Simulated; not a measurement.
## Angle-resolved view of bilayer CdCl2

Aim: the bands that angle-resolved photoemission would see on bilayer CdCl2, and the vacuum level. Spin–orbit coupling is left out of the bands unless a step names it.

Method: DFT, LDA, plane-wave PAW, default files, scalar-relativistic.

### Step 1. Starting point

It takes space group P-4m2 (No. 115, tetragonal). Conventional cell: a = 4.077 Å, b = 4.077 Å, c = 5.347 Å, α = 90.00°, β = 90.00°, γ = 90.00°. Nearest to Cd lie 4 Cl at 2.49 Å. Nearest to Cl lie 2 Cd at 2.49 Å. Farther neighbours and most contacts between anions are not listed.

### Step 2. The crystal that the slab is cut from

The crystal itself, as given and without relaxation, is the reference for what the surface changes.

File input.yaml:

```yaml
crystal:
  lattice:
    - [4.07707569, 0.0, 0.0]
    - [0.0, 4.07707569, 0.0]
    - [0.0, 0.0, 5.34655553]
  atoms:
    - { symbol: Cd, position: [0.5, 0.5, 0.5] }
    - { symbol: Cl, position: [0.5, 0.0, 0.76885136] }
    - { symbol: Cl, position: [0.0, 0.5, 0.23114864] }
kpoints:
  mp_grid: { grid: [8, 8, 6] }
scf:
  occupations: { method: fermi_dirac, width: 0.02 }
  n_extra_bands: 12
hamiltonian:
  xc: lda
  pseudopotentials: { kind: paw }
output:
  forces: true
  stress: true
  efg: { contact_densities: true }
  dos:
    projected: true
    de: 0.05
    e_range: [-30, 12]
    nscf_kmesh: { grid: [10, 10, 8] }
```

Run with:

```console
$ dft run input.yaml --threads 4 --pin off --max-ram 8192MiB --backend cpu --events-out ev --progress --plain --runs-dir out
```

Numbers of over 12 decimals in the logs are rounded to 6 here.

What it wrote:

```text
scf.n_extra_bands = 12 over 17 filled bands (N_el = 34.0): the run solves 29 bands
Cd: output.efg is read without spin–orbit coupling, which moves field gradients at and beside such atoms by some per cent and up to a factor of two; PAW files take it under magnetization.noncollinear and magnetization.spin_orbit
Engine: dft, x86_64-unknown-linux-gnu
Pseudopotentials: kind: paw
Pseudopotential: Cd, paw, valence charge 20, recommended cutoff 420 eV (normal), Cd.paw
Pseudopotential: Cl, paw, valence charge 7, recommended cutoff 420 eV (normal), Cl.paw
Functional definition: SPW92
  exchange = slater_x
  correlation = pw_c
Crystal: 3 atoms, lattice volume = 88.873 Å³
Basis set: ecut = 420 eV, 1753 PW (Γ)
Bands: 29, of which v1, the nominal top of the filled ones, is band 17 counted from 1 (16 counted from 0)
Symmetry: 8 space group operations
Space group: P-4m2 (ITA 115), of the structure as read, at distance tolerance 4.5e-5 Å
k-points: 60 of 384 (time reversal used)
Non-local potential: Cd, projectors of the file, l = 0: 3, l = 1: 2, l = 2: 2, l = 3: 1
Non-local potential: Cl, projectors of the file, l = 0: 2, l = 1: 2, l = 2: 2
PAW form: soft (Blöchl's): semilocal exchange-correlation on the pseudo side does not see the compensation charge
PAW frozen core: Cd, regenerated for the run's functional, and the local potential with it (the file was generated under x = pbe(κ = 0.804, μ = 0.219515), c = pbe(β = 0.066725))
PAW frozen core: Cl, regenerated for the run's functional, and the local potential with it (the file was generated under x = pbe(κ = 0.804, μ = 0.219515), c = pbe(β = 0.066725))
PAW one-centre angular grid: Cd, 590 points (default); XC on 64 Gauss nodes
PAW one-centre angular grid: Cl, 110 points (default); XC on 64 Gauss nodes
Initial density: superposition of atomic densities (neutral atoms: chi_scale 0, normalization atom), corrected by the library's trained network
Initial wavefunctions: pseudopotential atomic-orbital guess
Functional: x = slater, c = lda
SCF iter   1: F=—  HF=-10208.825773 eV  |F-HF|=—  |Δ(HF+E_count)|=         —  Δρ=7.33e-3  dr2=4.81e-2  ethr=1.77e-3  ⟨swp⟩=6.0  Hψ=8370  notcnv=0  defer=45
preconditioner: auto → Resta (q_TF=auto, 2.325 Å⁻¹)  ε∞=2.6  [insulator: Δε(μ)=2.605 eV  Ē_g=15.664 eV  σ=0.020 eV  W_gap=1.00  n_scr=18 (ndim 8)  ℏωp=20.1 eV  f_vac=0.191  D(μ)=0.00/eV (n_scr^D=0)  ε∞_Penn≈2.6]
SCF iter   2: F=—  HF=-10208.812068 eV  |F-HF|=—  |Δ(HF+E_count)|=   1.37e-2  Δρ=3.01e-3  dr2=6.70e-3  ethr=1.42e-4  ⟨swp⟩=3.0  Hψ=3303  notcnv=0  defer=291
SCF iter   3: F=—  HF=-10208.810156 eV  |F-HF|=—  |Δ(HF+E_count)|=   1.91e-3  Δρ=8.29e-4  dr2=4.63e-4  ethr=1.97e-5  ⟨swp⟩=2.0  Hψ=1837  notcnv=0  defer=291
SCF iter   4: F=—  HF=-10208.810098 eV  |F-HF|=—  |Δ(HF+E_count)|=   5.79e-5  Δρ=2.20e-4  dr2=4.76e-5  ethr=1.36e-6  ⟨swp⟩=2.9  Hψ=2472  notcnv=0  defer=291
SCF iter   5: F=—  HF=-10208.810073 eV  |F-HF|=—  |Δ(HF+E_count)|=   2.49e-5  Δρ=6.22e-5  dr2=3.60e-6  ethr=1.40e-7  ⟨swp⟩=2.2  Hψ=2174  notcnv=0  defer=291
SCF iter   6: F=—  HF=-10208.810076 eV  |F-HF|=—  |Δ(HF+E_count)|=   2.82e-6  Δρ=1.19e-5  dr2=1.56e-7  ethr=1.06e-8  ⟨swp⟩=2.8  Hψ=2265  notcnv=0  defer=291
SCF iter   7: F=-10208.810076 eV  HF=-10208.810076 eV  |F-HF|=5.22e-9  |Δ(HF+E_count)|=   8.44e-8  Δρ=2.46e-6  dr2=6.24e-9  ethr=2.94e-10  ⟨swp⟩=9.3  Hψ=7705  notcnv=0
SCF 1 converged in 7 iterations: F = -10208.810076 eV  dr2 = 6.24e-9
  greatest PAW one-centre occupation: 1.000 electrons in one spin orbital (limit 2), on the Cd atom at site 0 (counted from 0), in its partial waves of l = 0
NSCF: frozen V_eff on 105 k-points
SCF converged after 7 iterations
Free energy (F): -10208.810076 eV
Harris-Foulkes:  -10208.810076 eV  (|F-HF|=5.22e-9)
Internal energy: -10208.810076 eV  (E = F + TS)
E sigma→0 (E₀):  -10208.810076 eV
Fermi energy:    3.203706 eV
--- Per-component energies (eV) ---
  E_band       = -636.659885
  E_kinetic    = 824.219289
  E_local      = -5143.985220  (includes V_loc(G=0)·N_el)
  E_nonlocal   = 102.720333
  E_hartree    = 2290.407354
  E_xc         = -384.636594
  E_vxc        = -460.756648  (∫ρ·V_xc dr)
  E_paw        = -5199.025028  (= ΣΔE_a)
  E_vpaw       = -539.674458  (= ΣTr[D̂ρ^β])
  E_aug_tail   = 0.000211  (compensation charges beyond the density's cutoff)
  E_ewald      = -2699.657975
  E_core_change = 1.147552  (= ΣΔE_core)
  E_smearing   = -0.000000  (= −TS)
  E_closure    = -0.000000  (closes the sum)
  Σ components = -10208.810076   (vs F -10208.810076, Δ=0.00e0)
--- Forces (eV/Å), atoms counted from 1 ---
  atom   1  Cd    -0.00000000     0.00000000     0.00000000
  atom   2  Cl     0.00000000     0.00000000    -0.31421748
  atom   3  Cl     0.00000000    -0.00000000     0.31421748
  max |Σ_I F_I| component: 1.67e-16 eV/Å
--- Stress (GPa, compression-positive) ---
       -2.997800       0.000000       0.000000
        0.000000      -2.997800      -0.000000
        0.000000      -0.000000      -2.628550
  P = ⅓ Tr σ = -2.8747 GPa (-28.747 kbar)
--- PAW observables at the nuclei: V_zz in 10²¹ V/m², potentials from the cell's mean, atoms counted from 1 ---
  atom   1  Cd V_zz =    +2.048740   η = 0.0000   by run symmetry: allowed
            electrostatic potential = -7699.855361 V   contact ρ = 1031694.883621 e/Å³
  atom   2  Cl V_zz =   -13.547270   η = 0.7803   by run symmetry: allowed
            electrostatic potential = -1773.151340 V   contact ρ = 23906.843485 e/Å³
  atom   3  Cl V_zz =   -13.547270   η = 0.7803   by run symmetry: allowed
            electrostatic potential = -1773.151340 V   contact ρ = 23906.843485 e/Å³
--- Band table (eV; the first three rows and the last of 60) ---
  k-point 0: bands = [... 13 lower, 0.4951, 1.7429, 1.8348, 1.8348, 4.5451, 7.5778, 9.7865, 11.1808, ... 8 higher]
  k-point 1: bands = [... 13 lower, 0.5550, 1.5327, 1.7674, 1.7674, 4.8853, 7.6209, 9.9222, 11.2146, ... 8 higher]
  k-point 2: bands = [... 13 lower, 0.6999, 1.1647, 1.6076, 1.6076, 5.5914, 7.5952, 10.3185, 11.2925, ... 8 higher]
  k-point 59: bands = [... 13 lower, 0.4046, 0.4046, 0.7096, 1.1263, 7.7564, 9.1861, 9.1861, 11.6371, ... 8 higher]
```

Run time: 6.7 s. Hardware: 4 threads of Intel Xeon at 2.60GHz (Ice Lake), shared host; peak memory 0.56 GiB; 24 s of CPU time.

This step gave:

* free energy: -10208.8101 eV
* Fermi energy: 3.204 eV
* symmetry operations: 8
* pressure: -2.875 GPa
* gap on the k-mesh: 2.710 eV
* zero of energy: valence-band maximum
* share of occupied states in no projected shell: 0.0076 of the occupied states in the window

The DOS has structure finer than the step of the table below, so its rows give means over 1 eV, whole bins alone (the curve runs from -14.9 to 13.3 eV). Peaks (eV: height): total -13.1: 20.1, -6.6: 13.9, -6.2: 25.3, -0.3: 10.2; Cl 3p -3.4: 2.14, -1.1: 6.22, -0.3: 9.89; Cd 4d -6.6: 12.8, -6.2: 24.2; Cl 3s -13.1: 19.0; Cd 5s -13.2: 0.495, -3.4: 0.834, 4.2: 1.11.

* holds the states left over by the projection beside any projected weight of its own. Table of DOS by E, zero at the valence-band maximum; means over each step; values in states/eV/cell:

```csv
E (eV),total,Cl 3p,Cd 4d,Cl 3s,Cd 5s,Cd 5p*
-14,0,0,0,0,0,0
-13,4.00,0.0151,0.0929,3.74,0.141,0.00120
-12,0,0,0,0,0,0
-11,0,0,0,0,0,0
-10,0,0,0,0,0,0
-9,0,0,0,0,0,0
-8,0,0,0,0,0,0
-7,2.50,0.189,2.29,0.00408,0.00514,0.00427
-6,7.50,0.222,7.18,0.0846,0.0132,0.00726
-5,0,0,0,0,0,0
-4,0.186,0.127,0.00467,0.00253,0.0505,0.00169
-3,1.71,1.18,0.0475,0.0553,0.412,0.0210
-2,2.12,1.94,0.0701,0.0122,0.0363,0.0624
-1,5.02,4.68,0.218,0.00771,0.0151,0.0928
0,2.97,2.87,0.0810,0.00159,0.00281,0.0160
1,0,0,0,0,0,0
2,0,0,0,0,0,0
3,0.0849,0.0203,1.5e-4,0.00776,0.0546,0.00218
4,0.848,0.229,6.7e-4,0.0462,0.523,0.0485
5,0.970,0.279,3.5e-4,0.0270,0.600,0.0640
6,0.507,0.0370,5.0e-4,0.00124,0.0634,0.405
7,2.14,0.0569,0.00212,0.00167,0.0156,2.06
8,1.59,0.0393,0.00116,3.5e-4,0.0117,1.53
9,2.34,0.0342,9.9e-4,7.3e-4,0.00894,2.30
10,2.00,0.0109,8.6e-4,3.1e-4,0.0112,1.97
11,3.47,0.0145,0.00115,5.3e-4,0.00941,3.44
12,1.91,0.00562,4.6e-4,2.0e-4,0.00125,1.90
```

Recipe: projected DOS times atomic cross section and asymmetry factor (linear light, 30° from the polarisation), occupied states only, Fermi edge at 300 K, a Lorentzian width of 0.1 eV growing by 0.05 eV per eV of binding energy, and a resolution of 0.2 eV. Curves are cut 10 eV under the photon energy, above any shell that the free atom's threshold puts out of reach, or at the lower edge of the window: 11.2 eV at 21.2 eV, 14.9 eV at 150 eV, 14.9 eV at 600 eV, 14.9 eV at 1486.7 eV and 14.9 eV at 5414.7 eV. Matrix elements of the solid and inelastic losses aren't modelled, nor non-dipole terms, which matter above 3 keV.

Share of each shell in the spectrum's area (%), by photon energy:

```csv
shell,21.2 eV,150 eV,600 eV,1486.7 eV,5414.7 eV
Cd 5s,0.0,0.6,0.5,0.8,3.6
Cd 4d,12.1,8.3,69.3,71.0,52.2
Cl 3s,0.0,23.5,12.0,16.7,37.6
Cl 3p,87.8,67.5,18.2,11.3,6.4
```

Cross sections used, in Mb an electron:

```csv
shell,21.2 eV,150 eV,600 eV,1486.7 eV,5414.7 eV
Cd 5s,0.0084,0.012,0.0017,3.6e-4,3.2e-5
Cd 4d,0.96,0.037,0.022,0.0026,4.5e-5
Cl 3s,-,0.079,0.0077,0.0012,5.8e-5
Cl 3p,2.7,0.088,0.0047,3.8e-4,5.6e-6
```

### Step 3. Relaxation

System of this step: CdCl2. The cell holds 6 atoms: 4 Cl and 2 Cd. Its edges and angles: a = 4.077 Å, b = 4.077 Å, c = 23.221 Å, α = 90.0°, β = 90.0°, γ = 90.0°. It derives from CdCl2. How the cell was made: sheets cut from a layered crystal; 2 sheets. Regions: L1, 1 atom (1 Cl); L2, 1 atom (1 Cd); L3, 1 atom (1 Cl); mid, 1 atom (1 Cl); rest, 2 atoms (1 Cd and 1 Cl). Vacuum lies along c.

The cut or typed positions aren't at rest, and spectra shift with geometry, so the relaxation comes first. A dispersion term is on, which sets the spacing of the sheets. Its parameters are those fitted for PBE, a rough choice beside LDA, which binds strongly by itself.

File input.yaml:

```yaml
crystal:
  lattice:
    - [4.07707569, 0.0, 0.0]
    - [0.0, 4.07707569, 0.0]
    - [0.0, 0.0, 23.2214129811]
  atoms:
    - { symbol: Cl, position: [0.5, 0.0, 0.677022238] }
    - { symbol: Cd, position: [0.5, 0.5, 0.615121236] }
    - { symbol: Cl, position: [0.0, 0.5, 0.553220234] }
    - { symbol: Cl, position: [0.5, 0.0, 0.446779766] }
    - { symbol: Cd, position: [0.5, 0.5, 0.384878764] }
    - { symbol: Cl, position: [0.0, 0.5, 0.322977762] }
kpoints:
  mp_grid: { grid: [6, 6, 1] }
scf:
  occupations: { method: fermi_dirac, width: 0.02 }
  n_extra_bands: 8
hamiltonian:
  xc: lda
  pseudopotentials: { kind: paw }
  dispersion: d3bj
output:
  forces: true
  write_potential: true
  volumetric_format: []
relax:
  f_tol: 0.03
  max_steps: 45
```

What it wrote:

```text
Warning: the engine holds no damping parameters fitted to this dispersion correction and functional, so the run takes those fitted to pbe (hamiltonian.dispersion, under Limitations)
[...]
Crystal: 6 atoms, lattice volume = 385.999 Å³
Basis set: ecut = 420 eV, 7557 PW (Γ)
Bands: 42, of which v1, the nominal top of the filled ones, is band 34 counted from 1 (33 counted from 0)
Symmetry: 8 space group operations
[...]
k-points: 10 of 36
[...]
SCF iter   1: F=—  HF=-20418.477580 eV  |F-HF|=—  |Δ(HF+E_count)|=         —  Δρ=4.80e-3  dr2=8.74e-2  ethr=1.77e-3  ⟨swp⟩=11.8  Hψ=2249  notcnv=0  defer=1
[...]
SCF iter   6: F=-20418.446416 eV  HF=-20418.446419 eV  |F-HF|=2.14e-6  |Δ(HF+E_count)|=   1.07e-6  Δρ=2.04e-5  dr2=2.92e-6  ethr=1.60e-8  ⟨swp⟩=8.2  Hψ=3176  notcnv=0
SCF 1 converged in 6 iterations: F = -20418.446416 eV  dr2 = 2.92e-6
[...]
relax step   1: F+E_penalty+E_count = -20418.44641648 eV  Δ(F+E_penalty+E_count) = +0.000e0 eV  max|allowed force component| = 4.522e-1 eV/Å  Δτ_max = 0.0000 Å  (6 SCF iters, dr2 threshold 2.25e-5 eV, accepted)
[...]
iter 1 solved again at ethr=8.48e-5 eV; its pass at ethr=3.10e-3 eV (dr2=5.77e-2 eV) is discarded
[...]
SCF iter   5: F=-20418.561816 eV  HF=-20418.561817 eV  |F-HF|=5.95e-7  |Δ(HF+E_count)|=   1.33e-5  Δρ=3.64e-5  dr2=5.08e-6  ethr=1.88e-8  ⟨swp⟩=11.0  Hψ=3735  notcnv=0
SCF 2 converged in 5 iterations: F = -20418.561816 eV  dr2 = 5.08e-6
relax step   2: F+E_penalty+E_count = -20418.56181644 eV  Δ(F+E_penalty+E_count) = -1.154e-1 eV  max|allowed force component| = 8.960e-2 eV/Å  Δτ_max = 0.1985 Å  (5 SCF iters, dr2 threshold 1.28e-5 eV, accepted)
SCF iter   1: F=—  HF=-20418.667240 eV  |F-HF|=—  |Δ(HF+E_count)|=         —  Δρ=5.71e-3  dr2=9.29e-2  ethr=1.57e-3  ⟨swp⟩=6.1  Hψ=1445  notcnv=0  defer=3
[...]
SCF iter   7: F=-20418.645377 eV  HF=-20418.645377 eV  |F-HF|=6.12e-9  |Δ(HF+E_count)|=   3.95e-7  Δρ=3.50e-6  dr2=4.77e-8  ethr=1.47e-10  ⟨swp⟩=9.7  Hψ=2874  notcnv=0
SCF 3 converged in 7 iterations: F = -20418.645377 eV  dr2 = 4.77e-8
relax step   3: F+E_penalty+E_count = -20418.64537705 eV  Δ(F+E_penalty+E_count) = -8.356e-2 eV  max|allowed force component| = 9.611e-2 eV/Å  Δτ_max = 0.1971 Å  (7 SCF iters, accepted)
[...]
relax step   4: F+E_penalty+E_count = -20418.68694514 eV  Δ(F+E_penalty+E_count) = -4.157e-2 eV  max|allowed force component| = 5.761e-2 eV/Å  Δτ_max = 0.1948 Å  (7 SCF iters, accepted)
[...]
relax step   5: F+E_penalty+E_count = -20418.68795055 eV  Δ(F+E_penalty+E_count) = -1.005e-3 eV  max|allowed force component| = 4.122e-3 eV/Å  Δτ_max = 0.0246 Å  (4 SCF iters, dr2 threshold 1.19e-6 eV, accepted)
[...]
SCF iter   2: F=-20418.687951 eV  HF=-20418.687951 eV  |F-HF|=1.23e-8  |Δ(HF+E_count)|=   6.93e-8  Δρ=4.73e-6  dr2=6.82e-8  ethr=1.47e-10  ⟨swp⟩=7.5  Hψ=2830  notcnv=0
SCF 6 converged in 2 iterations: F = -20418.687951 eV  dr2 = 6.82e-8
relax step   6: F+E_penalty+E_count = -20418.68795083 eV  Δ(F+E_penalty+E_count) = -2.793e-7 eV  max|allowed force component| = 4.352e-3 eV/Å  Δτ_max = 0.0000 Å  (2 SCF iters, accepted)
NSCF: frozen V_eff on 10 k-points
the band table was solved once a step of the walk had ended and its energy, with any forces and stress, was formed, with the checks that follow a solve (2391 applications of the Hamiltonian). They found nothing against the state; the energy, forces and stress were not computed again (output.eigenvalues in the input reference)
WARN: The output density's exchange-correlation potential varies sharply where the density is thin. Do not read a vacuum level from v_tot or v_xc, or from such a field of the output density. On a cell that repeats whose density bears no net charge and no dipole along the vacuum's axis use v_es (v_loc + v_h of the components); under efield.dipole_correction with no amplitude use v_es + v_field, which holds any externa [...]
SCF converged after 2 iterations
Free energy (F): -20418.687951 eV
[...]
Internal energy: -20418.687951 eV  (E = F + TS)
E sigma→0 (E₀):  -20418.687951 eV
Fermi energy:    -1.809985 eV
[...]
--- Forces (eV/Å), atoms counted from 1 ---
  atom   1  Cl     0.00000000     0.00000000    -0.00054037
  atom   2  Cd    -0.00000000     0.00000000     0.00093508
  atom   3  Cl     0.00000000     0.00000000     0.00435249
  atom   4  Cl     0.00000000     0.00000000    -0.00435249
  atom   5  Cd     0.00000000     0.00000000    -0.00093508
  atom   6  Cl     0.00000000     0.00000000     0.00054037
  max |Σ_I F_I| component: 7.41e-22 eV/Å
--- Band table (eV; the first three rows and the last of 10) ---
  k-point 0: bands = [... 30 lower, -3.7700, -3.6883, -3.3081, -3.3081, -0.3268, 0.7655, 2.3061, 2.9080, ... 4 higher]
  k-point 1: bands = [... 30 lower, -3.7532, -3.6451, -3.4635, -3.3855, 0.2160, 1.0086, 2.6995, 3.1679, ... 4 higher]
  k-point 2: bands = [... 30 lower, -3.7980, -3.7322, -3.5827, -3.5432, 0.9763, 1.1390, 3.4831, 3.9127, ... 4 higher]
  k-point 9: bands = [... 30 lower, -4.5800, -4.3549, -4.3153, -3.4363, 2.7261, 2.8353, 2.9762, 2.9762, ... 4 higher]
--- Relaxed structure (6 steps of the walk, 6 accepted, 0 SCFs on fresh bases) ---
  F+E_penalty+E_count = -20418.68795083 eV   max|allowed force component| = 4.352e-3 eV/Å
  atoms:
    - { symbol: Cl, position: [0.5, 0.0, 0.650539] }
    - { symbol: Cd, position: [0.5, 0.5, 0.592295] }
    - { symbol: Cl, position: [0, 0.5, 0.534921] }
    - { symbol: Cl, position: [0.5, 0.0, 0.465079] }
    - { symbol: Cd, position: [0.5, 0.5, 0.407705] }
    - { symbol: Cl, position: [0, 0.5, 0.349461] }
```

The job ended after 12 s (4 threads; peak memory 0.76 GiB; 45 s of CPU time).

Relaxation path:

```csv
step,energy less that of the first step (eV),largest force component (eV/Å)
1,0.0000,0.4522
2,-0.1154,0.0896
3,-0.1990,0.0961
4,-0.2405,0.0576
5,-0.2415,0.0041
6,-0.2415,0.0044
```

Forces are held to the 8 operations that the run works with; a distortion that breaks them can't arise in this run.

The atoms that moved most (Å):

```csv
atom,dx,dy,dz,length
Cl6,0.000,0.000,0.615,0.615
Cl1,0.000,0.000,-0.615,0.615
Cd5,0.000,0.000,0.530,0.530
Cd2,0.000,0.000,-0.530,0.530
Cl3,0.000,0.000,-0.425,0.425
Cl4,0.000,0.000,0.425,0.425
```

The relaxed structure:

```xyz
6
Lattice="4.0771 0.0000 0.0000 0.0000 4.0771 0.0000 0.0000 0.0000 23.2214" Properties=species:S:1:pos:R:3
Cl    2.0385    0.0000   15.1064
Cd    2.0385    2.0385   13.7539
Cl    0.0000    2.0385   12.4216
Cl    2.0385    0.0000   10.7998
Cd    2.0385    2.0385    9.4675
Cl    0.0000    2.0385    8.1150
```

Numbers from this step:

| Quantity | Value |
| --- | --- |
| free energy | -20418.6880 eV |
| Fermi energy | -1.810 eV |
| gap on the k-mesh | 2.981 eV |
| ionisation potential, upper face | 7.798 eV |
| upper vacuum level less the lowest empty level (Kohn–Sham affinity) | 4.816 eV |
| ionisation potential, lower face | 7.798 eV |

Moves this large partly reflect the lattice, which isn't this functional's own: the parent crystal stands at -2.9 GPa.

(Part 1 of 3 ends here.)

[Logs are printed without paths, hosts, clocks, repeated set-up lines and the standing remarks that a program may print on its own settings, such as how far it seeks lower states.]

[Hosts, paths, dates, database ids (printed as entryN), source tags and the programs' standing remarks are cut or masked in the printed files.]

[Maps of the electrostatic potential energy from the program leave out the sawtooth potential of an applied field or a dipole correction, so their vacuum need not be flat; work functions include it.]
